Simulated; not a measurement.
# V_Al-H (0) in a 80-atom cell of Al2O3 (R-3c), part 2 of 2

One charge state (0) of a complex in Al2O3 (R-3c), run in a cell of 80 host atoms with 1 Al taken out and 1 H put in.

Plane-wave PAW DFT, PBEsol; relaxation and single points of a defect supercell.

So far. Step 2 (Geometry, PBEsol): Neighbours of the added atoms: H80: O48 0.99, O25 2.18, O19 2.24 Å.

## (3) Levels and charges at this geometry

Level of this step: plane-wave PAW DFT, PBEsol; single point of a neutral defect supercell on the structure relaxed with PBEsol; PAW set soft_1.

Defect states can disperse in a cell of this size, so the energy is taken again at a 2×2×2 shifted mesh, on the relaxed structure. This run also reports how far each state near the gap is spread.

The sampling is now a 2×2×2 shifted mesh.

Input file q0.point/input.yaml:

```yaml
crystal:
  checkpoint: "../q0.relax.run"
  host: checkpoint
basis:
  ecutwfc: 420
  xc_grid: 2
hamiltonian:
  xc: pbesol
  pseudopotentials: { kind: paw, paw: { folder: soft_1 }, xc_functional: pbe }
kpoints:
  mp_grid: { grid: [2, 2, 2], shift: [0.5, 0.5, 0.5] }
scf:
  occupations: { method: fermi_dirac, width: 0.01 }
  max_iter: 60
output:
  forces: true
  eigenvalues: true
  charged_corrections:
    epsilon: [3.29, 3.29, 3.26]
    static_epsilon: [9.66, 9.66, 11.75]
    defect_position: [0.426023, 0.426023, 0.426023]
  eigenstates: { localisation: true }
  populations: true
  band_densities: [{ bands: [v1, v1] }, { bands: [c1, c1] }]
  write_density: true
  write_potential: true
  volumetric_format: npy
checkpoint:
  read: "../q0.relax.run"
  write: "../q0.point.run"
  compress: false
  write_wavefunctions: false
  write_every: 100000
```

Command:

```
$ dft run input.yaml --threads 4 --pin off --max-ram 7536MiB --backend cpu --events-out ev --progress --plain --runs-dir out
```

Numbers of over 12 decimals in the logs are rounded to 6 here.

The program printed:

```text
[...]
crystal.checkpoint: the structure is that of <dir>, a `relax` run, at its step 7: its result, under pbesol at a charge of 0 e; 80 atoms read, 0 with a starting moment; crystal.structure_sha256 for this input is
[...]
Crystal: 80 atoms, lattice volume = 684.717 Å³
Basis set: ecut = 420 eV, 13355 PW (Γ), exchange–correlation on 144×144×144 points (8 copies of the dense FFT grid, shifted against one another)
Bands: 271, of which v1, the nominal top of the filled ones, is band 191 counted from 1 (190 counted from 0)
Symmetry: 1 space group operations
[...]
k-points: 4 of 8 (time reversal used)
[...]
Stability of the state it starts from, as read at its close in the unpolarized treatment: not read negative (Ritz values of 1 − χ₀K, real part plus size of imaginary part, from 1.1 to 1.3, by its mixing steps under no symmetry)
[...]
iter 1 solved again at ethr=4.84e-5 eV; its pass at ethr=3.10e-3 eV (dr2=1.85e-1 eV) is discarded
[...]
SCF iter  12: F=-43312.762867 eV  HF=-43312.762867 eV  |F-HF|=3.57e-8  |Δ(HF+E_count)|=   3.44e-9  Δρ=1.84e-6  dr2=3.80e-8  ethr=2.62e-11  ⟨swp⟩=7.0  Hψ=4765  notcnv=0
SCF 1 converged in 12 iterations: F = -43312.762867 eV  dr2 = 3.80e-8
[...]
SCF converged after 12 iterations
Free energy (F): -43312.762867 eV
[...]
Internal energy: -43312.752802 eV  (E = F + TS)
E sigma→0 (E₀):  -43312.757835 eV
Entropy (-TS):   -0.010065 eV (-0.126 meV/atom)
Fermi energy:    7.386126 eV
[...]
--- Forces (eV/Å), atoms counted from 1 ---
  atom   1  Al     0.03308837     0.00947307     0.00927347
  atom   2  Al    -0.01221344    -0.01211125    -0.00844439
  [... 14 atoms left out ...]
  atom  17  O      0.05812168    -0.03870751    -0.00783985
  [... 1 atom left out ...]
  atom  19  O     -0.00475629     0.04850792    -0.02858187
  [... 4 atoms left out ...]
  atom  24  O     -0.00375686    -0.01206275     0.01095458
  atom  25  O      0.02685557    -0.02135763    -0.01203616
  [... 6 atoms left out ...]
  atom  32  Al     0.05868550    -0.01050570     0.03514779
  [... 13 atoms left out ...]
  atom  46  O      0.02952089     0.00104493     0.02818031
  [... 1 atom left out ...]
  atom  48  O      0.05013600    -0.01398272     0.00372596
  [... 13 atoms left out ...]
  atom  62  Al    -0.03615694    -0.05840434     0.08528252
  [... 17 atoms left out ...]
  atom  80  H     -0.04887833     0.00946693     0.00530943
  max |Σ_I F_I| component: 4.06e-5 eV/Å
--- Band table (eV) ---
[...]
[... further k-points left out ...]
--- Löwdin populations: 80 sites ---
  site symbol       q [e]
     0     Al      1.7502
     1     Al      1.7464
  [... 14 atoms left out ...]
    16      O      6.7107
  [... 1 atom left out ...]
    18      O      6.6942
  [... 4 atoms left out ...]
    23      O      6.6993
    24      O      6.6999
  [... 6 atoms left out ...]
    31     Al      1.7383
  [... 13 atoms left out ...]
    45      O      6.7134
  [... 1 atom left out ...]
    47      O      6.6538
  [... 13 atoms left out ...]
    61     Al      1.7418
  [... 17 atoms left out ...]
    79      H      0.5878
  spilling = 0.007836 (of n_electrons = 382.000000)
--- Band densities, each state counted as filled ---
  window                                       electrons  max residual (eV)  cut levels
  bands: [v1, v1]                               2.000000             3.0e-9           0
  bands: [c1, c1]                               2.000000             6.2e-7           0
```

It took 85 s on 4 threads of Intel Xeon Platinum 8259CL at 2.50GHz (Skylake/Cascade Lake), shared host; peak memory 3.5 GiB; 5 min of CPU time.

Under PBEsol at a 2×2×2 shifted mesh the largest force component on this structure is 0.10 eV/Å.

States next to the filling edge at the first k-point, on the run's own zero (eigenstates.tsv). The participation number counts the atoms that a state is spread over, of 80; bands count from 0.

```
spin  band  energy (eV)  occupation  participation  largest share on  share
both   185        7.045        2.00           31.5               O25   0.09
both   186        7.075        2.00           34.8                O8   0.06
both   187        7.149        2.00           32.7               O17   0.08
both   188        7.294        2.00           14.8               O46   0.15
both   189        7.333        1.99           14.5               O24   0.17
both   190        7.356        1.91           12.0               O46   0.21
both   191        7.451        0.00           12.8               O25   0.16
both   192       13.656        0.00           79.1               H80   0.02
both   193       15.120        0.00           78.0               H80   0.02
both   194       16.114        0.00           34.1               H80   0.12
both   195       16.233        0.00           53.9               H80   0.07
```

Löwdin populations of the atoms near the centre, and their excess over far atoms of the same element, which can also hold differences between inequivalent host sites (the log counts sites from 0):

```
atom  distance from the centre (Å)  electrons  excess
 H80                          1.03      0.588       -
 O48                          1.88      6.654  -0.112
 O25                          1.98      6.700  -0.066
 O19                          1.99      6.694  -0.072
 O17                          2.10      6.711  -0.055
 O46                          2.12      6.713  -0.053
 O24                          2.13      6.699  -0.067
 Al1                          2.54      1.750   0.005
```

Electrostatic potential energy in the ac plane at fractional y = 0.426, through the centre, with atoms of O and Al and H within 0.45 Å of it. With pseudopotentials it is smooth inside the atoms' cores, unlike the true potential.

Ten even steps from '_' (-23 eV) to '@' (14 eV), each cell a mean:
```
%%@@@@@@@@@@@@%%%%++==%%##++**%%@@@@@@@@@@@@%%##==**%%**++
++%%@@@@@@@@%%%%%%##==##@@%%==##@@@@@@@@%%%%%%%%++++@@@@**
==##%%@@@@%%%%####%%**++##%%++++%%@@@@@@%%####%%##++**%%##
==**%%@@@@%%##****##%%##++====++##@@@@%%##**++**%%##**++==
##%%%%@@@@%%##++==++##%%%%######%%@@@@@@##**====**%%%%##**
++%%@@@@@@@@%%**++++**%%%%==--##%%@@@@@@%%##++==++##%%**--
__::##@@@@@@##==++**##%%%%--____++%%@@@@@@##******##%%##__
____++%%@@@@**____--%%%%@@##::__::##%%@@@@==__..**%%@@@@++
##++**%%%%%%%%==____**@@@@@@%%++++##%%%%@@**..__..##@@@@@@
@@@@%%%%%%%%@@%%**==##@@@@@@@@@@@@%%%%%%%%%%**::..**@@@@@@
@@@@@@@@%%%%@@@@@@@@@@@@@@@@@@@@@@@@@@%%%%@@%%##**##%%%%@@
@@@@@@@@@@@@@@@@@@@@@@@@@@%%%%@@@@@@@@@@@@@@%%##++====**%%
##@@@@@@@@@@@@@@@@@@@@@@@@%%++**%%@@@@@@@@@@%%##==**%%**++
++%%@@@@@@@@%%%%@@@@@@@@@@%%**==##@@@@@@%%%%%%%%++++@@@@##
==**%%@@@@%%####%%@@@@@@@@@@@@%%%%%%@@@@%%####%%##++++%%##
==**%%@@@@%%##++++##%%@@@@@@@@@@@@@@@@%%##******####**++==
####%%@@@@%%##++==++##%%@@@@@@@@@@@@@@@@%%**====**%%%%####
++%%@@@@@@@@%%##++==++%%%%####@@@@@@@@@@%%##++==++##%%##--
__::##@@@@@@%%******##%%%%==__::##@@@@@@@@##******##%%##..
____++%%@@@@##..__==%%%%@@##..__::##%%@@@@==__..**%%%%@@++
##++**%%%%%%%%--____++@@@@@@##--==##%%%%@@**..__..##@@@@@@
@@@@%%%%%%%%%%%%==..==%%@@@@@@@@%%%%%%%%%%%%**::..**@@@@@@
@@@@@@@@%%%%%%%%%%****##%%@@@@@@@@@@@@%%%%@@%%##**##%%@@@@
@@@@@@@@@@@@@@%%%%**====++##@@@@@@@@@@@@@@@@%%##++==++**%%
```
Columns run along a (10.3 Å; values clipped at the 3rd and 97th percentile), rows up along c (10.3 Å). Atoms in or near the plane, at fractional coordinates: O at (0.03, 0.22), O at (0.28, 0.12), Al at (0.42, 0.93), O at (0.03, 0.72), O at (0.27, 0.64), Al at (0.93, 0.43), O at (0.53, 0.21), O at (0.78, 0.13), Al at (0.92, 0.92), O at (0.53, 0.72), O at (0.78, 0.62), H at (0.53, 0.46).

Valence density in the ac plane at fractional y = 0.426, through the centre, with atoms of O and Al and H within 0.45 Å of it. It is the smooth field of the valence electrons, not physical close to the nuclei.

Ten even steps from '_' (0.0 e/Å³) to '@' (4.3 e/Å³), each cell a mean:
```
__________________________________________________________
____________......________________________......__________
______________......______________________......__________
______________________________________________..__________
__________________________....________________________....
--..__________..________..----..______________________::--
%%==..______::--::..____..--%%**::________..::..______::**
##**--______::**##--..____..++%%==..____..--**++::______::
..::::..____..==##**::______..::::..______::**@@++..______
______________..::--..______________________::==++::______
______________________________________________......______
__________________________________________________________
__________________________________________________________
____________....__________________________....____________
____________......________________________......__________
________________..____________________________..__________
______________________________________________________....
::..____________________......________________________::--
%%==..______..::::..____..--**==..________::::..______::++
****--______::++**--..____::**%%==..____..--****::______::
..::::..____..==%%##::______..----..______::**@@++..______
______________..--++--..________..__________::++++::______
__________________......______________________......______
__________________________________________________________
```
Columns run along a (10.3 Å), rows up along c (10.3 Å). Atoms in or near the plane, at fractional coordinates: O at (0.03, 0.22), O at (0.28, 0.12), Al at (0.42, 0.93), O at (0.03, 0.72), O at (0.27, 0.64), Al at (0.93, 0.43), O at (0.53, 0.21), O at (0.78, 0.13), Al at (0.92, 0.92), O at (0.53, 0.72), O at (0.78, 0.62), H at (0.53, 0.46).

From the caveats of place-levels on the PBEsol run of this state at a 2×2×2 shifted mesh, each cut to its opening words:

- charge 0: its displacements don't fall off away from the defect: farther atoms stand 0.013 Å off the host's places

## (4) What came out

- charge: 0
- total moment: none, the run has no spin polarisation
- energy over the lowest state of this charge, uncorrected: 0.15 eV
- energy gained in the first finished relaxation of this state as set up: 3.36 eV, from the start as set up
- largest displacement from the places given at the start: 0.38 Å
- atoms nearest to the centre: H 1.03, O 1.88, O 1.98, O 1.99, O 2.10, O 2.12, O 2.13 Å
- states at the filling edge: filled in part

At charge 0 the cell relaxes by 3.36 eV from its start (a figure that depends in part on that start) in its first finished relaxation; after the last one (PBEsol) atoms stand up to 0.38 Å from the places given at the start. place-levels (PBEsol) holds charge 0 at 2 μB (lowest) and 0 μB (0.15 eV over the lowest), and puts (+1/0) at -0.01 eV and (0/−1) at 0.56 eV above the valence top, with a gap of 6.04 eV. Another run of this charge, with another spin or start, lies 0.15 eV lower under PBEsol at a 2×2×2 shifted mesh, a margin that sampling or further relaxation can turn. The energy fell by 3.359 eV from the randomly displaced start; against the sites as typed, H80 ends farthest off, by 0.38 Å, once the mean shift is taken out. Under PBEsol at a 2×2×2 shifted mesh, some levels at the filling edge are filled in part, under a smearing of 0.01 eV. Limits: PBEsol makes the gap too small and tends to spread out bound carriers.

[Logs are printed without paths, hosts, clocks, repeated set-up lines and the standing remarks that a program may print on its own settings, such as how far it seeks lower states.]

[Hosts, paths, dates, database ids (printed as entryN), source tags and the programs' standing remarks are cut or masked in the printed files.]

[A defect's name tells the site on which it was built; relaxed atoms can leave that site.]

[For some hosts the program warned that the k-mesh of the response run may be too coarse for force constants and the static dielectric constant; such warnings are not shown here.]
